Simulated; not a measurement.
# Hyperfine shifts in K2CuF4 from spin-polarised DFT

Wanted: contact shifts and dipolar anisotropies of 19F and 39K in paramagnetic K2CuF4 at 320 K.

Method: DFT, PBEsol+U, plane-wave PAW, default files (PAW set soft_2), collinear spin, scalar-relativistic.

## Step 1: Set-up

The structure is orthorhombic, space group Cmce (No. 64). The conventional cell has a = 12.734 Å, b = 5.904 Å, c = 5.904 Å, α = 90.00°, β = 90.00°, γ = 90.00°. Cu has 6 F at 1.91 to 2.26 Å nearest. K has 9 F at 2.63 to 2.96 Å nearest. Nearest to F lie 1 Cu at 1.95 Å and 5 K at 2.63 to 2.96 Å. Nearest to F lie 2 Cu at 1.91 to 2.26 Å and 4 K at 2.76 Å. Farther neighbours and most contacts between anions are not listed.

The cell is an entry of the Crystallography Open Database; it need not be the form that is stable at ambient conditions. The atoms were relaxed beforehand at this level of theory at fixed cell, with all moments parallel.

## Step 2: All moments parallel

With all Cu moments parallel, the spin density at each nucleus is that of the fully magnetised paramagnet. A Hubbard U holds the open shell closer to the ion than the plain functional does, which changes how much spin reaches the ligands.

The input, input.yaml:

```yaml
crystal:
  lattice:
    - [6.367, -2.95215, 0.0]
    - [6.367, 2.95215, 0.0]
    - [0.0, 0.0, 5.9043]
  atoms:
    - { symbol: Cu, position: [0.5, 0.5, 0.5], spin: 1.0 }
    - { symbol: Cu, position: [0.0, 0.0, 0.0], spin: 1.0 }
    - { symbol: K, position: [0.1406710526, 0.1406710526, 0.5] }
    - { symbol: K, position: [0.3593289474, 0.3593289474, 0.0] }
    - { symbol: K, position: [0.8593289474, 0.8593289474, 0.5] }
    - { symbol: K, position: [0.6406710526, 0.6406710526, 0.0] }
    - { symbol: F, position: [0.3472024511, 0.3472024511, 0.5] }
    - { symbol: F, position: [0.1527975489, 0.1527975489, 0.0] }
    - { symbol: F, position: [0.6527975489, 0.6527975489, 0.5] }
    - { symbol: F, position: [0.8472024511, 0.8472024511, 0.0] }
    - { symbol: F, position: [0.7288904333, 0.2711095667, 0.2711099216] }
    - { symbol: F, position: [0.2711095667, 0.7288904333, 0.7288900784] }
    - { symbol: F, position: [0.2288904333, 0.7711095667, 0.2288900784] }
    - { symbol: F, position: [0.7711095667, 0.2288904333, 0.7711099216] }
magnetization:
  spin_polarized: true
kpoints:
  mp_grid: { grid: [5, 5, 4] }
scf:
  lower_state_search: "off"
  occupations: { method: fermi_dirac, width: 0.02 }
hamiltonian:
  xc: pbesol
  hubbard: [{ species: Cu, l: d, u_eff: 6 }]
output:
  efg:
    contact_densities: true
    quadrupole_moments_barn: { Cu: -0.22, K: 0.0603 }
  forces: false
  write_density: true
  write_potential: true
  elf: true
  volumetric_format: npy
```

The run is started by

```sh
> dft run input.yaml --threads 4 --pin off --max-ram 8192MiB --backend cpu --events-out ev --progress --plain --runs-dir out
```

Numbers of over 12 decimals in the logs are rounded to 6 here.

What it wrote:

```text
[a pick of lines, long numbers rounded; other set-up, energy and force rows are left out]
Functional definition: PBEsol
Crystal: 14 atoms, lattice volume = 221.958 Å³
Basis set: ecut = 420 eV, 4331 PW (Γ)
Symmetry: 8 space group operations
Magnetic group: BNS 64.469 (UNI 567), of the structure as read, at distance tolerance 6.1e-5 Å
k-points: 27 of 100
Functional: x = pbesol(κ = 0.804, μ = 0.123457), c = pbesol(β = 0.046)
SCF iter   1: F=—  HF=-25673.746796 eV  |F-HF|=—  |Δ(HF+E_count)|=         —  Δρ=1.44e-1 (↑8.96e-2 ↓1.44e-1)  dr2=8.82e1  dr2_m=3.83e0  M=0.966 μB ∫|m|=0.976 μB  β_m=0.30  ethr=3.10e-3  ⟨swp⟩=7.9  Hψ=18180  notcnv=0  defer=83
preconditioner: auto → Kerker (q_TF=auto, 2.496 Å⁻¹)  [metal: Δε(μ)=0.006 eV  Ē_g=14.381 eV  σ=0.020 eV  W_gap=0.08  n_scr=62 (ndim 8)  ℏωp=25.7 eV  f_vac=0.088  D(μ)=13.50/eV (n_scr^D=130)]
SCF iter   2: F=—  HF=-25655.049433 eV  |F-HF|=—  |Δ(HF+E_count)|=    1.87e1  Δρ=4.74e-2 (↑2.53e-2 ↓4.74e-2)  dr2=1.23e1  dr2_m=6.15e-1  M=1.902 μB ∫|m|=1.927 μB  β_m=0.30  ethr=3.10e-3  ⟨swp⟩=4.0  Hψ=10291  notcnv=0  defer=490
SCF iter   3: F=—  HF=-25652.580433 eV  |F-HF|=—  |Δ(HF+E_count)|=    2.47e0  Δρ=2.15e-2 (↑1.68e-2 ↓2.15e-2)  dr2=3.43e0  dr2_m=1.63e-1  M=2.000 μB ∫|m|=2.052 μB  β_m=1.00  ethr=3.10e-3  ⟨swp⟩=3.1  Hψ=7612  notcnv=0  defer=468
SCF iter   4: F=—  HF=-25652.439257 eV  |F-HF|=—  |Δ(HF+E_count)|=   1.41e-1  Δρ=8.98e-3 (↑8.98e-3 ↓7.94e-3)  dr2=5.94e-1  dr2_m=2.20e-2  M=2.000 μB ∫|m|=2.116 μB  β_m=1.00  ethr=2.64e-3  ⟨swp⟩=3.5  Hψ=9174  notcnv=0  defer=449
SCF iter   5: F=—  HF=-25652.604940 eV  |F-HF|=—  |Δ(HF+E_count)|=   1.66e-1  Δρ=1.91e-2 (↑8.02e-3 ↓1.91e-2)  dr2=1.39e0  dr2_m=8.27e-2  M=2.000 μB ∫|m|=2.148 μB  β_m=1.00  ethr=4.57e-4  ⟨swp⟩=2.8  Hψ=7979  notcnv=0  defer=449
SCF iter   6: F=—  HF=-25652.851295 eV  |F-HF|=—  |Δ(HF+E_count)|=   2.46e-1  Δρ=1.27e-2 (↑9.69e-3 ↓1.27e-2)  dr2=1.12e0  dr2_m=6.49e-3  M=2.000 μB ∫|m|=2.141 μB  β_m=1.00  ethr=4.57e-4  ⟨swp⟩=2.2  Hψ=5904  notcnv=0  defer=458
SCF iter   7: F=—  HF=-25652.850131 eV  |F-HF|=—  |Δ(HF+E_count)|=   1.16e-3  Δρ=1.45e-2 (↑6.65e-3 ↓1.45e-2)  dr2=5.20e-1  dr2_m=4.02e-2  M=2.000 μB ∫|m|=2.118 μB  β_m=0.30  ethr=4.57e-4  ⟨swp⟩=4.0  Hψ=8104  notcnv=0  defer=458
SCF iter   8: F=—  HF=-25652.847322 eV  |F-HF|=—  |Δ(HF+E_count)|=   2.81e-3  Δρ=3.26e-3 (↑2.50e-3 ↓3.26e-3)  dr2=4.60e-2  dr2_m=6.31e-4  M=2.000 μB ∫|m|=2.129 μB  β_m=1.00  ethr=4.00e-4  ⟨swp⟩=2.6  Hψ=7117  notcnv=0  defer=464
SCF iter   9: F=—  HF=-25652.940605 eV  |F-HF|=—  |Δ(HF+E_count)|=   9.33e-2  Δρ=2.69e-3 (↑1.61e-3 ↓2.69e-3)  dr2=3.02e-2  dr2_m=2.03e-3  M=2.000 μB ∫|m|=2.132 μB  β_m=1.00  ethr=3.54e-5  ⟨swp⟩=4.2  Hψ=8295  notcnv=0  defer=464
SCF iter  10: F=—  HF=-25652.974707 eV  |F-HF|=—  |Δ(HF+E_count)|=   3.41e-2  Δρ=3.14e-3 (↑1.72e-3 ↓3.14e-3)  dr2=3.63e-2  dr2_m=1.12e-3  M=2.000 μB ∫|m|=2.131 μB  β_m=1.00  ethr=2.33e-5  ⟨swp⟩=2.6  Hψ=6506  notcnv=0  defer=464
[...]
SCF iter  14: F=—  HF=-25653.039987 eV  |F-HF|=—  |Δ(HF+E_count)|=   1.48e-2  Δρ=1.13e-3 (↑2.87e-4 ↓1.13e-3)  dr2=6.14e-3  dr2_m=5.21e-4  M=2.000 μB ∫|m|=2.121 μB  β_m=0.67  ethr=8.23e-6  ⟨swp⟩=2.1  Hψ=6029  notcnv=0  defer=463
SCF iter  15: F=—  HF=-25653.038762 eV  |F-HF|=—  |Δ(HF+E_count)|=   1.23e-3  Δρ=7.65e-4 (↑5.68e-4 ↓7.65e-4)  dr2=2.52e-3  dr2_m=3.53e-5  M=2.000 μB ∫|m|=2.117 μB  β_m=0.61  ethr=4.72e-6  ⟨swp⟩=2.3  Hψ=7795  notcnv=0  defer=463
SCF iter  16: F=—  HF=-25653.038816 eV  |F-HF|=—  |Δ(HF+E_count)|=   5.42e-5  Δρ=2.72e-4 (↑2.28e-4 ↓2.72e-4)  dr2=1.05e-3  dr2_m=4.42e-6  M=2.000 μB ∫|m|=2.118 μB  β_m=0.81  ethr=1.94e-6  ⟨swp⟩=2.0  Hψ=8192  notcnv=0  defer=463
SCF iter  17: F=—  HF=-25653.038831 eV  |F-HF|=—  |Δ(HF+E_count)|=   1.47e-5  Δρ=1.31e-4 (↑1.31e-4 ↓1.31e-4)  dr2=3.55e-4  dr2_m=2.07e-6  M=2.000 μB ∫|m|=2.118 μB  β_m=0.78  ethr=8.10e-7  ⟨swp⟩=2.0  Hψ=5550  notcnv=0  defer=463
SCF iter  18: F=—  HF=-25653.038802 eV  |F-HF|=—  |Δ(HF+E_count)|=   2.91e-5  Δρ=7.84e-5 (↑6.10e-5 ↓7.84e-5)  dr2=8.75e-5  dr2_m=5.53e-7  M=2.000 μB ∫|m|=2.118 μB  β_m=0.87  ethr=2.73e-7  ⟨swp⟩=2.0  Hψ=5636  notcnv=0  defer=463
SCF iter  19: F=—  HF=-25653.038774 eV  |F-HF|=—  |Δ(HF+E_count)|=   2.77e-5  Δρ=3.07e-5 (↑2.55e-5 ↓3.07e-5)  dr2=9.76e-6  dr2_m=2.73e-7  M=2.000 μB ∫|m|=2.118 μB  β_m=0.94  ethr=6.73e-8  ⟨swp⟩=2.0  Hψ=6487  notcnv=0  defer=463
SCF iter  20: F=—  HF=-25653.038779 eV  |F-HF|=—  |Δ(HF+E_count)|=   5.37e-6  Δρ=2.18e-5 (↑1.75e-5 ↓2.18e-5)  dr2=2.74e-6  dr2_m=5.46e-8  M=2.000 μB ∫|m|=2.118 μB  β_m=0.94  ethr=7.50e-9  ⟨swp⟩=2.1  Hψ=6373  notcnv=0  defer=463
SCF iter  21: F=—  HF=-25653.038779 eV  |F-HF|=—  |Δ(HF+E_count)|=   2.13e-7  Δρ=1.27e-5 (↑1.04e-5 ↓1.27e-5)  dr2=9.23e-7  dr2_m=1.95e-8  M=2.000 μB ∫|m|=2.118 μB  β_m=0.97  ethr=2.11e-9  ⟨swp⟩=2.0  Hψ=6719  notcnv=0  defer=463
SCF iter  22: F=—  HF=-25653.038780 eV  |F-HF|=—  |Δ(HF+E_count)|=   1.06e-7  Δρ=1.26e-5 (↑3.30e-6 ↓1.26e-5)  dr2=3.35e-7  dr2_m=5.40e-8  M=2.000 μB ∫|m|=2.118 μB  β_m=0.99  ethr=7.10e-10  ⟨swp⟩=2.0  Hψ=6719  notcnv=0  defer=463
SCF iter  23: F=-25653.038780 eV  HF=-25653.038780 eV  |F-HF|=4.57e-9  |Δ(HF+E_count)|=   7.60e-8  Δρ=2.98e-6 (↑1.20e-6 ↓2.98e-6)  dr2=3.08e-8  dr2_m=4.18e-9  M=2.000 μB ∫|m|=2.118 μB  ethr=7.69e-11  ⟨swp⟩=12.4  Hψ=20594  notcnv=0
SCF 1 converged in 23 iterations: F = -25653.038780 eV  dr2 = 3.08e-8
SCF converged after 23 iterations
Magnetization: 2.0000 μB (66.0000 up, 64.0000 down)
Absolute magnetization: 2.0856 μB (∫|ρ↑−ρ↓|, with the PAW one-centre terms)
Per-site moments (μB) at R_I (Å): [(0.758721, 0.788378), (0.758721, 0.788378), (0.0005354, 1.084863), (0.0005354, 1.084863), (0.0005354, 1.084863), (0.0005354, 1.084863), (0.056727, 0.802611), (0.056727, 0.802611), (0.056727, 0.802611), (0.056727, 0.802611), (0.051599, 0.788378), (0.051599, 0.788378), (0.051599, 0.788378), (0.051599, 0.788378)]
Free energy (F): -25653.038780 eV
Fermi energy:    4.455080 eV
--- PAW observables at the nuclei: V_zz in 10²¹ V/m², potentials from the cell's mean, atoms counted from 1 ---
  atom   1  Cu V_zz =   -21.918223   η = 0.0330   by run symmetry: allowed   C_q = +116.5957 MHz
            electrostatic potential = -3749.869343 V   contact ρ = 147238.373627 e/Å³   contact ρ_s (e/Å³): all electrons -1.529260, valence +1.019723
  atom   2  Cu V_zz =   -21.918223   η = 0.0330   by run symmetry: allowed   C_q = +116.5957 MHz
            electrostatic potential = -3749.869343 V   contact ρ = 147238.373627 e/Å³   contact ρ_s (e/Å³): all electrons -1.529260, valence +1.019723
  atom   3  K  V_zz =    -0.605010   η = 0.0093   by run symmetry: allowed   C_q = -0.8821 MHz
            electrostatic potential = -2064.697723 V   contact ρ = 34664.934610 e/Å³   contact ρ_s (e/Å³): all electrons +0.014503, valence +0.014791
  atom   4  K  V_zz =    -0.605010   η = 0.0093   by run symmetry: allowed   C_q = -0.8821 MHz
            electrostatic potential = -2064.697723 V   contact ρ = 34664.934610 e/Å³   contact ρ_s (e/Å³): all electrons +0.014503, valence +0.014791
  atom   5  K  V_zz =    -0.605010   η = 0.0093   by run symmetry: allowed   C_q = -0.8821 MHz
            electrostatic potential = -2064.697723 V   contact ρ = 34664.934610 e/Å³   contact ρ_s (e/Å³): all electrons +0.014503, valence +0.014791
  atom   6  K  V_zz =    -0.605010   η = 0.0093   by run symmetry: allowed   C_q = -0.8821 MHz
            electrostatic potential = -2064.697723 V   contact ρ = 34664.934610 e/Å³   contact ρ_s (e/Å³): all electrons +0.014503, valence +0.014791
  atom   7  F  V_zz =    +8.243643   η = 0.0942   by run symmetry: allowed
            electrostatic potential = -736.088551 V   contact ρ = 3109.461253 e/Å³   contact ρ_s (e/Å³): all electrons +0.277063, valence +0.402756
  atom   8  F  V_zz =    +8.243643   η = 0.0942   by run symmetry: allowed
            electrostatic potential = -736.088551 V   contact ρ = 3109.461253 e/Å³   contact ρ_s (e/Å³): all electrons +0.277063, valence +0.402756
  atom   9  F  V_zz =    +8.243643   η = 0.0942   by run symmetry: allowed
            electrostatic potential = -736.088551 V   contact ρ = 3109.461253 e/Å³   contact ρ_s (e/Å³): all electrons +0.277063, valence +0.402756
  atom  10  F  V_zz =    +8.243643   η = 0.0942   by run symmetry: allowed
            electrostatic potential = -736.088551 V   contact ρ = 3109.461253 e/Å³   contact ρ_s (e/Å³): all electrons +0.277063, valence +0.402756
  atom  11  F  V_zz =   +10.060441   η = 0.1436   by run symmetry: allowed
            electrostatic potential = -735.784232 V   contact ρ = 3109.563891 e/Å³   contact ρ_s (e/Å³): all electrons +0.258500, valence +0.374660
  atom  12  F  V_zz =   +10.060441   η = 0.1436   by run symmetry: allowed
            electrostatic potential = -735.784232 V   contact ρ = 3109.563891 e/Å³   contact ρ_s (e/Å³): all electrons +0.258500, valence +0.374660
  atom  13  F  V_zz =   +10.060441   η = 0.1436   by run symmetry: allowed
            electrostatic potential = -735.784232 V   contact ρ = 3109.563891 e/Å³   contact ρ_s (e/Å³): all electrons +0.258500, valence +0.374660
  atom  14  F  V_zz =   +10.060441   η = 0.1436   by run symmetry: allowed
            electrostatic potential = -735.784232 V   contact ρ = 3109.563891 e/Å³   contact ρ_s (e/Å³): all electrons +0.258500, valence +0.374660
--- Band table (eV; the first three rows and the last of 54) ---
  k-point 0 ↑: bands = ["-108.1110", "-108.1109", "-66.1652", "-66.1652", "-66.0924", "-66.0924", "-64.5608", "-64.5608", "-23.7587", "-23.7209", "-23.7004", "-23.6963", "-17.9125", "-17.6065", "-17.5899", "-17.5898", "-17.2158", "-17.1848", "-17.1105", "-17.1090", "-7.4976", "-7.4629", "-7.4355", "-7.3897", "-7.3580", "-7.2917", "-7.2859", "-7.2859", "-7.2711", "-7.2658", "-7.1970", "-7.1665", "-3.2081", "-3.1613",  [...]
  k-point 1 ↑: bands = ["-108.1110", "-108.1109", "-66.1652", "-66.1652", "-66.0924", "-66.0924", "-64.5608", "-64.5608", "-23.7524", "-23.7255", "-23.7000", "-23.6972", "-17.8782", "-17.6797", "-17.5851", "-17.5688", "-17.2087", "-17.1883", "-17.1128", "-17.1118", "-7.5054", "-7.4543", "-7.4369", "-7.3359", "-7.3290", "-7.3112", "-7.2842", "-7.2774", "-7.2722", "-7.2578", "-7.1881", "-7.1663", "-3.1473", "-3.1201",  [...]
  k-point 2 ↑: bands = ["-108.1109", "-108.1109", "-66.1652", "-66.1652", "-66.0924", "-66.0924", "-64.5608", "-64.5608", "-23.7381", "-23.7381", "-23.6989", "-23.6989", "-17.7884", "-17.7884", "-17.5736", "-17.5736", "-17.1969", "-17.1969", "-17.1148", "-17.1148", "-7.4880", "-7.4880", "-7.3744", "-7.3744", "-7.2852", "-7.2852", "-7.2784", "-7.2784", "-7.2676", "-7.2676", "-7.1710", "-7.1710", "-3.0801", "-3.0801",  [...]
  k-point 26 ↓: bands = ["-107.0958", "-107.0958", "-64.8737", "-64.8737", "-64.8336", "-64.8336", "-64.1661", "-64.1661", "-23.7247", "-23.7247", "-23.7104", "-23.7104", "-17.6766", "-17.6766", "-17.4670", "-17.4670", "-17.0103", "-17.0103", "-16.9846", "-16.9846", "-7.4017", "-7.4017", "-7.3385", "-7.3385", "-7.3225", "-7.3225", "-7.2750", "-7.2750", "-7.2524", "-7.2524", "-7.2432", "-7.2432", "-1.6224", "-1.6224", [...]
Occupation matrices written to <dir>
```

Wall time 29 s (4 threads of Arm Neoverse V2, shared host); peak memory 1.2 GiB; 1.9 min of CPU time.

The cell holds 2.00 μB on 2 Cu, so S = 0.50. The contact field is B = (2μ₀/3) μB ρ_s, 7.769 T for 1 e/Å³, and A_iso = γB/(2πS) sums over all ions. The valence part leaves out the polarisation of the shells that the files keep in the core (H has none; for Li and Na most or all inner electrons count as valence):

```tsv
site	atom	atoms in cell	links to Cu	field (T)	valence part (T)	A_iso (MHz)
F(1)	7	4	bonded to 1 Cu at 1.95 Å	2.15	3.13	173
F(2)	11	4	bonded to 2 Cu at 1.91 to 2.26 Å	2.01	2.91	161
K	3	4	5 Cu through links of 86 to 94° (12) and 180° (1)	0.113	0.115	0.448
```

Spin density in the ac plane of the conventional cell at fractional y = 0.000, with atoms of Cu and K and F within 0.2 Å of it.

Values in e/Å³, 9 rows by 16 columns, each cell a mean:
```
0.5 0.0 0.1 0.0 0.0 0.0 0.0 0.0 0.0 0.0 0.0 0.0 0.0 0.0 0.0 0.3
0.0 0.0 0.0 0.0 0.0 0.0 0.0 0.0 0.0 0.0 0.0 0.0 0.0 0.0 0.0 0.0
0.0 0.0 0.0 0.0 0.0 0.0 0.0 0.0 0.0 0.0 0.0 0.0 0.0 0.0 0.0 0.0
0.0 0.0 0.0 0.0 0.0 0.0 0.0 0.1 0.2 0.0 0.0 0.0 0.0 0.0 0.0 0.0
0.0 0.0 0.0 0.0 0.0 0.1 0.1 0.8 1.3 0.1 0.1 0.0 0.0 0.0 0.0 0.0
0.0 0.0 0.0 0.0 0.0 0.0 0.0 0.0 0.0 0.0 0.0 0.0 0.0 0.0 0.0 0.0
0.0 0.0 0.0 0.0 0.0 0.0 0.0 0.0 0.0 0.0 0.0 0.0 0.0 0.0 0.0 0.0
0.0 0.0 0.0 0.0 0.0 0.0 0.0 0.0 0.0 0.0 0.0 0.0 0.0 0.0 0.0 0.0
1.0 0.0 0.1 0.0 0.0 0.0 0.0 0.0 0.0 0.0 0.0 0.0 0.0 0.1 0.0 0.6
```
Columns run along a (12.7 Å), rows up along c (5.9 Å), edges of the conventional cell, whose origin can differ from the input's. Atoms in or near the plane, at fractional coordinates: Cu at (0.50, 0.50), Cu at (0.00, 0.00), K at (0.14, 0.50), K at (0.36, 0.00), K at (0.86, 0.50), K at (0.64, 0.00), F at (0.35, 0.50), F at (0.15, 0.00), F at (0.65, 0.50), F at (0.85, 0.00).

(Part 1 of 2 ends here.)

[Logs are printed without paths, hosts, clocks, repeated set-up lines and the standing remarks that a program may print on its own settings, such as how far it seeks lower states.]

[Hosts, paths, dates, database ids (printed as entryN), source tags and the programs' standing remarks are cut or masked in the printed files.]
